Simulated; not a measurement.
# The hydrogen interstitial H_i (bond centre, by O) in LiTaO3 (R3c) at charge −1, part 2 of 3

One charge state (−1) of a hydrogen interstitial in LiTaO3 (R3c), run in a cell of 80 host atoms with 1 H put in.

Plane-wave PAW DFT, PBEsol; relaxation and single points of a defect supercell at fixed charge in a uniform background.

So far: Starting point; Relaxation, PBEsol.

## Step 3: Geometry

Level of this step: plane-wave PAW DFT, PBEsol; relaxation of all atoms of a defect supercell at fixed charge in a uniform background.

Each atom starts 0.05 Å or so off its site in a random direction. Forces are taken at one point at (¼, ¼, ¼). The cell holds 1 electron more than the neutral one, with a uniform background that keeps it neutral on the whole.

The mend: a small smearing, so that levels that cross can share an electron.

qm1.relax_smeared/input.yaml

```yaml
crystal:
  lattice:
    - [5.13920616, 2.96712202, 9.18299694]
    - [-5.13920616, 2.96712202, 9.18299694]
    - [0.0, -5.93424415, 9.18299691]
  atoms:
    - { symbol: Li, position: [0.14120164, 0.14120164, 0.14120164] }
    - { symbol: Li, position: [0.39120164, 0.39120164, 0.39120164] }
    - { symbol: Ta, position: [0.49959563, 0.49959563, 0.49959563] }
    - { symbol: Ta, position: [0.24959563, 0.24959563, 0.24959563] }
    - { symbol: O, position: [0.43227095, 0.30853345, 0.11249782] }
    - { symbol: O, position: [0.18227095, 0.36249782, 0.05853345] }
    - { symbol: O, position: [0.36249782, 0.05853345, 0.18227095] }
    - { symbol: O, position: [0.05853345, 0.18227095, 0.36249782] }
    - { symbol: O, position: [0.11249782, 0.43227095, 0.30853345] }
    - { symbol: O, position: [0.30853345, 0.11249782, 0.43227095] }
    - { symbol: Li, position: [0.14120164, 0.14120164, 0.64120164] }
    - { symbol: Li, position: [0.39120164, 0.39120164, 0.89120164] }
    - { symbol: Ta, position: [0.49959563, 0.49959563, 0.99959563] }
    - { symbol: Ta, position: [0.24959563, 0.24959563, 0.74959563] }
    - { symbol: O, position: [0.43227095, 0.30853345, 0.61249782] }
    - { symbol: O, position: [0.18227095, 0.36249782, 0.55853345] }
    - { symbol: O, position: [0.36249782, 0.05853345, 0.68227095] }
    - { symbol: O, position: [0.05853345, 0.18227095, 0.86249782] }
    - { symbol: O, position: [0.11249782, 0.43227095, 0.80853345] }
    - { symbol: O, position: [0.30853345, 0.11249782, 0.93227095] }
    - { symbol: Li, position: [0.14120164, 0.64120164, 0.14120164] }
    - { symbol: Li, position: [0.39120164, 0.89120164, 0.39120164] }
    - { symbol: Ta, position: [0.49959563, 0.99959563, 0.49959563] }
    - { symbol: Ta, position: [0.24959563, 0.74959563, 0.24959563] }
    - { symbol: O, position: [0.43227095, 0.80853345, 0.11249782] }
    - { symbol: O, position: [0.18227095, 0.86249782, 0.05853345] }
    - { symbol: O, position: [0.36249782, 0.55853345, 0.18227095] }
    - { symbol: O, position: [0.05853345, 0.68227095, 0.36249782] }
    - { symbol: O, position: [0.11249782, 0.93227095, 0.30853345] }
    - { symbol: O, position: [0.30853345, 0.61249782, 0.43227095] }
    - { symbol: Li, position: [0.14120164, 0.64120164, 0.64120164] }
    - { symbol: Li, position: [0.39120164, 0.89120164, 0.89120164] }
    - { symbol: Ta, position: [0.49959563, 0.99959563, 0.99959563] }
    - { symbol: Ta, position: [0.24959563, 0.74959563, 0.74959563] }
    - { symbol: O, position: [0.43227095, 0.80853345, 0.61249782] }
    - { symbol: O, position: [0.18227095, 0.86249782, 0.55853345] }
    - { symbol: O, position: [0.36249782, 0.55853345, 0.68227095] }
    - { symbol: O, position: [0.05853345, 0.68227095, 0.86249782] }
    - { symbol: O, position: [0.11249782, 0.93227095, 0.80853345] }
    - { symbol: O, position: [0.30853345, 0.61249782, 0.93227095] }
    - { symbol: Li, position: [0.64120164, 0.14120164, 0.14120164] }
    - { symbol: Li, position: [0.89120164, 0.39120164, 0.39120164] }
    - { symbol: Ta, position: [0.99959563, 0.49959563, 0.49959563] }
    - { symbol: Ta, position: [0.74959563, 0.24959563, 0.24959563] }
    - { symbol: O, position: [0.93227095, 0.30853345, 0.11249782] }
    - { symbol: O, position: [0.68227095, 0.36249782, 0.05853345] }
    - { symbol: O, position: [0.86249782, 0.05853345, 0.18227095] }
    - { symbol: O, position: [0.55853345, 0.18227095, 0.36249782] }
    - { symbol: O, position: [0.61249782, 0.43227095, 0.30853345] }
    - { symbol: O, position: [0.80853345, 0.11249782, 0.43227095] }
    - { symbol: Li, position: [0.64120164, 0.14120164, 0.64120164] }
    - { symbol: Li, position: [0.89120164, 0.39120164, 0.89120164] }
    - { symbol: Ta, position: [0.99959563, 0.49959563, 0.99959563] }
    - { symbol: Ta, position: [0.74959563, 0.24959563, 0.74959563] }
    - { symbol: O, position: [0.93227095, 0.30853345, 0.61249782] }
    - { symbol: O, position: [0.68227095, 0.36249782, 0.55853345] }
    - { symbol: O, position: [0.86249782, 0.05853345, 0.68227095] }
    - { symbol: O, position: [0.55853345, 0.18227095, 0.86249782] }
    - { symbol: O, position: [0.61249782, 0.43227095, 0.80853345] }
    - { symbol: O, position: [0.80853345, 0.11249782, 0.93227095] }
    - { symbol: Li, position: [0.64120164, 0.64120164, 0.14120164] }
    - { symbol: Li, position: [0.89120164, 0.89120164, 0.39120164] }
    - { symbol: Ta, position: [0.99959563, 0.99959563, 0.49959563] }
    - { symbol: Ta, position: [0.74959563, 0.74959563, 0.24959563] }
    - { symbol: O, position: [0.93227095, 0.80853345, 0.11249782] }
    - { symbol: O, position: [0.68227095, 0.86249782, 0.05853345] }
    - { symbol: O, position: [0.86249782, 0.55853345, 0.18227095] }
    - { symbol: O, position: [0.55853345, 0.68227095, 0.36249782] }
    - { symbol: O, position: [0.61249782, 0.93227095, 0.30853345] }
    - { symbol: O, position: [0.80853345, 0.61249782, 0.43227095] }
    - { symbol: Li, position: [0.64120164, 0.64120164, 0.64120164] }
    - { symbol: Li, position: [0.89120164, 0.89120164, 0.89120164] }
    - { symbol: Ta, position: [0.99959563, 0.99959563, 0.99959563] }
    - { symbol: Ta, position: [0.74959563, 0.74959563, 0.74959563] }
    - { symbol: O, position: [0.93227095, 0.80853345, 0.61249782] }
    - { symbol: O, position: [0.68227095, 0.86249782, 0.55853345] }
    - { symbol: O, position: [0.86249782, 0.55853345, 0.68227095] }
    - { symbol: O, position: [0.55853345, 0.68227095, 0.86249782] }
    - { symbol: O, position: [0.61249782, 0.93227095, 0.80853345] }
    - { symbol: O, position: [0.80853345, 0.61249782, 0.93227095] }
    - { symbol: H, position: [0.591548, 0.430982, 0.528446] }
  host:
    repeats: [2, 2, 2]
    atoms:
      - { symbol: Li, position: [0.28240328, 0.28240328, 0.28240328] }
      - { symbol: Li, position: [0.78240328, 0.78240328, 0.78240328] }
      # ... 8 more atoms of the perfect host
total_charge: -1
basis:
  ecutwfc: 420
  xc_grid: 2
hamiltonian:
  xc: pbesol
kpoints:
  mp_grid: { grid: [1, 1, 1], shift: [0.25, 0.25, 0.25] }
scf:
  occupations: { method: fermi_dirac, width: 0.01 }
  max_iter: 80
output:
  forces: true
  charged_corrections:
    epsilon: [5.06, 5.06, 5.17]
    static_epsilon: [42.66, 42.66, 37.55]
    defect_position: [0.591548, 0.430982, 0.528446]
relax:
  f_tol: 0.02
  max_steps: 80
  random_displacement: { amplitude: 0.05, seed: 4002 }
checkpoint:
  write: "../qm1.relax_smeared.run"
  compress: false
  write_wavefunctions: true
  write_every: 100000
```

The run is started by

```bash
$ dft run input.yaml --threads 4 --pin off --max-ram 7536MiB --backend cpu --events-out ev --progress --plain --runs-dir out
```

Numbers of over 12 decimals in the logs are rounded to 6 here.

What it wrote:

```text
[...]
Crystal: 81 atoms, lattice volume = 840.170 Å³
Basis set: ecut = 420 eV, 16399 PW (Γ), exchange–correlation on 150×150×150 points (8 copies of the dense FFT grid, shifted against one another)
Bands: 354, of which v1, the nominal top of the filled ones, is band 273 counted from 1 (272 counted from 0)
Symmetry: 1 space group operations
k-points: 1
[...]
SCF iter   1: F=—  HF=-187157.941487 eV  |F-HF|=—  |Δ(HF+E_count)|=         —  Δρ=2.58e-2  dr2=5.38e0  ethr=1.77e-3  ⟨swp⟩=6.0  Hψ=1407  notcnv=0  defer=3
[...]
SCF iter  27: F=-187156.758805 eV  HF=-187156.758810 eV  |F-HF|=5.47e-6  |Δ(HF+E_count)|=   7.39e-7  Δρ=1.75e-5  dr2=6.17e-6  ethr=1.83e-9  ⟨swp⟩=3.0  Hψ=825  notcnv=0
SCF 1 converged in 27 iterations: F = -187156.758805 eV  dr2 = 6.17e-6
[...]
relax step   1: F+E_penalty+E_count = -187156.75880494 eV  Δ(F+E_penalty+E_count) = +0.000e0 eV  max|allowed force component| = 4.569e1 eV/Å  Δτ_max = 0.0000 Å  (27 SCF iters, dr2 threshold 1.00e-5 eV, accepted)
[... the SCF cycles and remarks between the steps are left out from here to the last step ...]
relax step   2: F+E_penalty+E_count = -187167.29504323 eV  Δ(F+E_penalty+E_count) = -1.054e1 eV  max|allowed force component| = 1.276e1 eV/Å  Δτ_max = 0.1858 Å  (18 SCF iters, dr2 threshold 1.00e-4 eV, accepted)
relax step   3: F+E_penalty+E_count = -187169.92615798 eV  Δ(F+E_penalty+E_count) = -2.631e0 eV  max|allowed force component| = 4.759e0 eV/Å  Δτ_max = 0.1601 Å  (10 SCF iters, dr2 threshold 1.00e-4 eV, accepted)
relax step   4: F+E_penalty+E_count = -187170.97901168 eV  Δ(F+E_penalty+E_count) = -1.053e0 eV  max|allowed force component| = 9.606e-1 eV/Å  Δτ_max = 0.1948 Å  (7 SCF iters, dr2 threshold 1.00e-4 eV, accepted)
relax step   5: F+E_penalty+E_count = -187171.26020247 eV  Δ(F+E_penalty+E_count) = -2.812e-1 eV  max|allowed force component| = 1.030e0 eV/Å  Δτ_max = 0.1957 Å  (7 SCF iters, dr2 threshold 5.77e-5 eV, accepted)
relax step   6: F+E_penalty+E_count = -187171.55012887 eV  Δ(F+E_penalty+E_count) = -2.899e-1 eV  max|allowed force component| = 9.702e-1 eV/Å  Δτ_max = 0.2000 Å  (7 SCF iters, dr2 threshold 6.63e-5 eV, accepted)
relax step   7: F+E_penalty+E_count = -187171.85522222 eV  Δ(F+E_penalty+E_count) = -3.051e-1 eV  max|allowed force component| = 1.623e0 eV/Å  Δτ_max = 0.1951 Å  (7 SCF iters, dr2 threshold 1.00e-4 eV, accepted)
relax step   8: F+E_penalty+E_count = -187172.22190046 eV  Δ(F+E_penalty+E_count) = -3.667e-1 eV  max|allowed force component| = 2.845e0 eV/Å  Δτ_max = 0.1955 Å  (6 SCF iters, dr2 threshold 1.00e-4 eV, accepted)
relax step   9: F+E_penalty+E_count = -187172.65662823 eV  Δ(F+E_penalty+E_count) = -4.347e-1 eV  max|allowed force component| = 2.788e0 eV/Å  Δτ_max = 0.1997 Å  (7 SCF iters, dr2 threshold 1.00e-4 eV, accepted)
relax step  10: F+E_penalty+E_count = -187173.00186052 eV  Δ(F+E_penalty+E_count) = -3.452e-1 eV  max|allowed force component| = 1.581e0 eV/Å  Δτ_max = 0.2000 Å  (8 SCF iters, dr2 threshold 1.00e-4 eV, accepted)
relax step  11: F+E_penalty+E_count = -187173.12523699 eV  Δ(F+E_penalty+E_count) = -1.234e-1 eV  max|allowed force component| = 5.611e-1 eV/Å  Δτ_max = 0.2000 Å  (8 SCF iters, dr2 threshold 1.00e-4 eV, accepted)
relax step  12: F+E_penalty+E_count = -187173.16264021 eV  Δ(F+E_penalty+E_count) = -3.740e-2 eV  max|allowed force component| = 4.631e-1 eV/Å  Δτ_max = 0.1351 Å  (9 SCF iters, dr2 threshold 3.97e-5 eV, accepted)
relax step  13: F+E_penalty+E_count = -187173.19490657 eV  Δ(F+E_penalty+E_count) = -3.227e-2 eV  max|allowed force component| = 3.345e-1 eV/Å  Δτ_max = 0.0794 Å  (8 SCF iters, dr2 threshold 2.70e-5 eV, accepted)
relax step  14: F+E_penalty+E_count = -187173.16144741 eV  Δ(F+E_penalty+E_count) = +3.346e-2 eV  max|allowed force component| = 4.612e-1 eV/Å  Δτ_max = 0.0946 Å  (8 SCF iters, dr2 threshold 5.84e-5 eV, rejected (line search))
relax step  15: F+E_penalty+E_count = -187173.21088165 eV  Δ(F+E_penalty+E_count) = -1.598e-2 eV  max|allowed force component| = 1.685e-1 eV/Å  Δτ_max = 0.0216 Å  (12 SCF iters, accepted)
relax step  16: F+E_penalty+E_count = -187173.21131025 eV  Δ(F+E_penalty+E_count) = -4.286e-4 eV  max|allowed force component| = 1.638e-1 eV/Å  Δτ_max = 0.0048 Å  (6 SCF iters, dr2 threshold 7.21e-6 eV, accepted)
relax step  17: F+E_penalty+E_count = -187173.21298656 eV  Δ(F+E_penalty+E_count) = -1.676e-3 eV  max|allowed force component| = 1.231e-1 eV/Å  Δτ_max = 0.0173 Å  (7 SCF iters, dr2 threshold 6.81e-6 eV, accepted)
relax step  18: F+E_penalty+E_count = -187173.21365336 eV  Δ(F+E_penalty+E_count) = -6.668e-4 eV  max|allowed force component| = 1.856e-2 eV/Å  Δτ_max = 0.0039 Å  (5 SCF iters, dr2 threshold 8.57e-6 eV, accepted)
[...]
SCF iter   6: F=-187173.213657 eV  HF=-187173.213657 eV  |F-HF|=3.28e-8  |Δ(HF+E_count)|=   1.81e-8  Δρ=1.40e-6  dr2=3.62e-8  ethr=1.83e-11  ⟨swp⟩=4.0  Hψ=897  notcnv=0
SCF 19 converged in 6 iterations: F = -187173.213657 eV  dr2 = 3.62e-8
relax step  19: F+E_penalty+E_count = -187173.21365688 eV  Δ(F+E_penalty+E_count) = -3.518e-6 eV  max|allowed force component| = 1.820e-2 eV/Å  Δτ_max = 0.0000 Å  (6 SCF iters, accepted)
NSCF: frozen V_eff on 1 k-points
the band table was solved once a step of the walk had ended and its energy, with any forces and stress, was formed, with the checks that follow a solve (1443 applications of the Hamiltonian). They found nothing against the state; [...]
SCF converged after 6 iterations
Free energy (F): -187173.213657 eV
[...]
Internal energy: -187173.203513 eV  (E = F + TS)
E sigma→0 (E₀):  -187173.208585 eV
Entropy (-TS):   -0.010143 eV (-0.125 meV/atom)
Fermi energy:    11.559611 eV
[...]
--- Forces (eV/Å), atoms counted from 1 ---
  atom   1  Li     0.00098223    -0.00138424     0.00009070
  atom   2  Li     0.00198446     0.00162136    -0.00037694
  atom   3  Ta    -0.00817321     0.00900146     0.00642611
  [... 11 atoms left out ...]
  atom  15  O      0.00323417    -0.00392581    -0.00338623
  [... 21 atoms left out ...]
  atom  37  O      0.00089116    -0.00123808     0.00002785
  [... 4 atoms left out ...]
  atom  42  Li     0.00443205    -0.00129281    -0.00313265
  [... 6 atoms left out ...]
  atom  49  O     -0.00102212    -0.00193530    -0.00026595
  [... 1 atom left out ...]
  atom  51  Li    -0.00068481     0.00440996    -0.00207965
  [... 2 atoms left out ...]
  atom  54  Ta     0.00334555    -0.00265535    -0.01419720
  [... 1 atom left out ...]
  atom  56  O     -0.01209247    -0.00312271     0.01785813
  [... 11 atoms left out ...]
  atom  68  O     -0.00021053    -0.00503632    -0.00546713
  [... 12 atoms left out ...]
  atom  81  H      0.00799154     0.00311804    -0.01040867
  max |Σ_I F_I| component: 1.37e-5 eV/Å
[...]
--- Band table (eV) ---
[...]
--- Relaxed structure (19 steps of the walk, 18 accepted, 0 SCFs on fresh bases) ---
  F+E_penalty+E_count = -187173.21365688 eV   max|allowed force component| = 1.820e-2 eV/Å
  atoms:
    - { symbol: Li, position: [0.137778, 0.140836, 0.141694] }
    - { symbol: Li, position: [0.387237, 0.390098, 0.385752] }
    - { symbol: Ta, position: [0.480879, 0.510698, 0.494988] }
    [... 11 atoms left out ...]
    - { symbol: O, position: [0.431063, 0.310198, 0.614759] }
    [... 21 atoms left out ...]
    - { symbol: O, position: [0.366393, 0.557113, 0.684986] }
    [... 4 atoms left out ...]
    - { symbol: Li, position: [0.901109, 0.402833, 0.385857] }
    [... 6 atoms left out ...]
    - { symbol: O, position: [0.608621, 0.436210, 0.309842] }
    [... 1 atom left out ...]
    - { symbol: Li, position: [0.621995, 0.130231, 0.654273] }
    [... 2 atoms left out ...]
    - { symbol: Ta, position: [0.749710, 0.241355, 0.753499] }
    [... 1 atom left out ...]
    - { symbol: O, position: [0.696332, 0.356511, 0.541320] }
    [... 11 atoms left out ...]
    - { symbol: O, position: [0.558729, 0.682156, 0.366275] }
    [... 12 atoms left out ...]
    - { symbol: H, position: [0.745688, 0.277828, 0.489928] }
```

Elapsed: 6.2 min, on 4 threads of Arm Neoverse V1, shared host; peak memory 2 GiB.

The steps of the relaxation:

```csv
step,energy less that of the first step (eV),largest force component (eV/Å)
1,0.0000,45.6886
2,-10.5362,12.7610
3,-13.1674,4.7595
4,-14.2202,0.9606
5,-14.5014,1.0302
6,-14.7913,0.9702
7,-15.0964,1.6231
8,-15.4631,2.8449
9,-15.8978,2.7882
10,-16.2431,1.5809
11,-16.3664,0.5611
12,-16.4038,0.4631
13,-16.4361,0.3345
14,-16.4026,0.4612
15,-16.4521,0.1685
16,-16.4525,0.1638
17,-16.4542,0.1231
18,-16.4548,0.0186
19,-16.4549,0.0182
```

Relaxation step 14 was tried and not accepted.

The atoms that moved most (Å, from the sites as typed, ahead of the random displacement, the mean shift of all atoms taken out):

```
atom      dx      dy      dz  length
 H81   1.579   0.235  -0.344   1.633
 O50  -0.163  -0.006   0.166   0.233
Li51  -0.043  -0.163  -0.156   0.230
 Ta3  -0.154   0.009  -0.111   0.190
 O56   0.102   0.130  -0.083   0.185
Li42  -0.010   0.100   0.150   0.180
Li31  -0.101  -0.035  -0.010   0.107
Ta24  -0.034   0.027  -0.093   0.103
```

The largest force component ends at 0.0182 eV/Å, within the tolerance of 0.02 eV/Å. The energy fell by 16.45 eV, counted from the randomly displaced start.

Neighbours of H81 at the end:

| atom | distance (Å) |
| --- | --- |
| O56 | 1.015 |
| O50 | 1.651 |
| Li51 | 2.037 |
| Li42 | 2.179 |
| O49 | 2.390 |
| O57 | 2.427 |
| Ta3 | 2.573 |
| O8 | 2.649 |
| Ta54 | 2.703 |

(Continued in part 3 of 3.)

[Logs are printed without paths, hosts, clocks, repeated set-up lines and the standing remarks that a program may print on its own settings, such as how far it seeks lower states.]

[Hosts, paths, dates, database ids (printed as entryN), source tags and the programs' standing remarks are cut or masked in the printed files.]

[A defect's name tells the site on which it was built; relaxed atoms can leave that site.]

[For some hosts the program warned that the k-mesh of the response run may be too coarse for force constants and the static dielectric constant; such warnings are not shown here.]
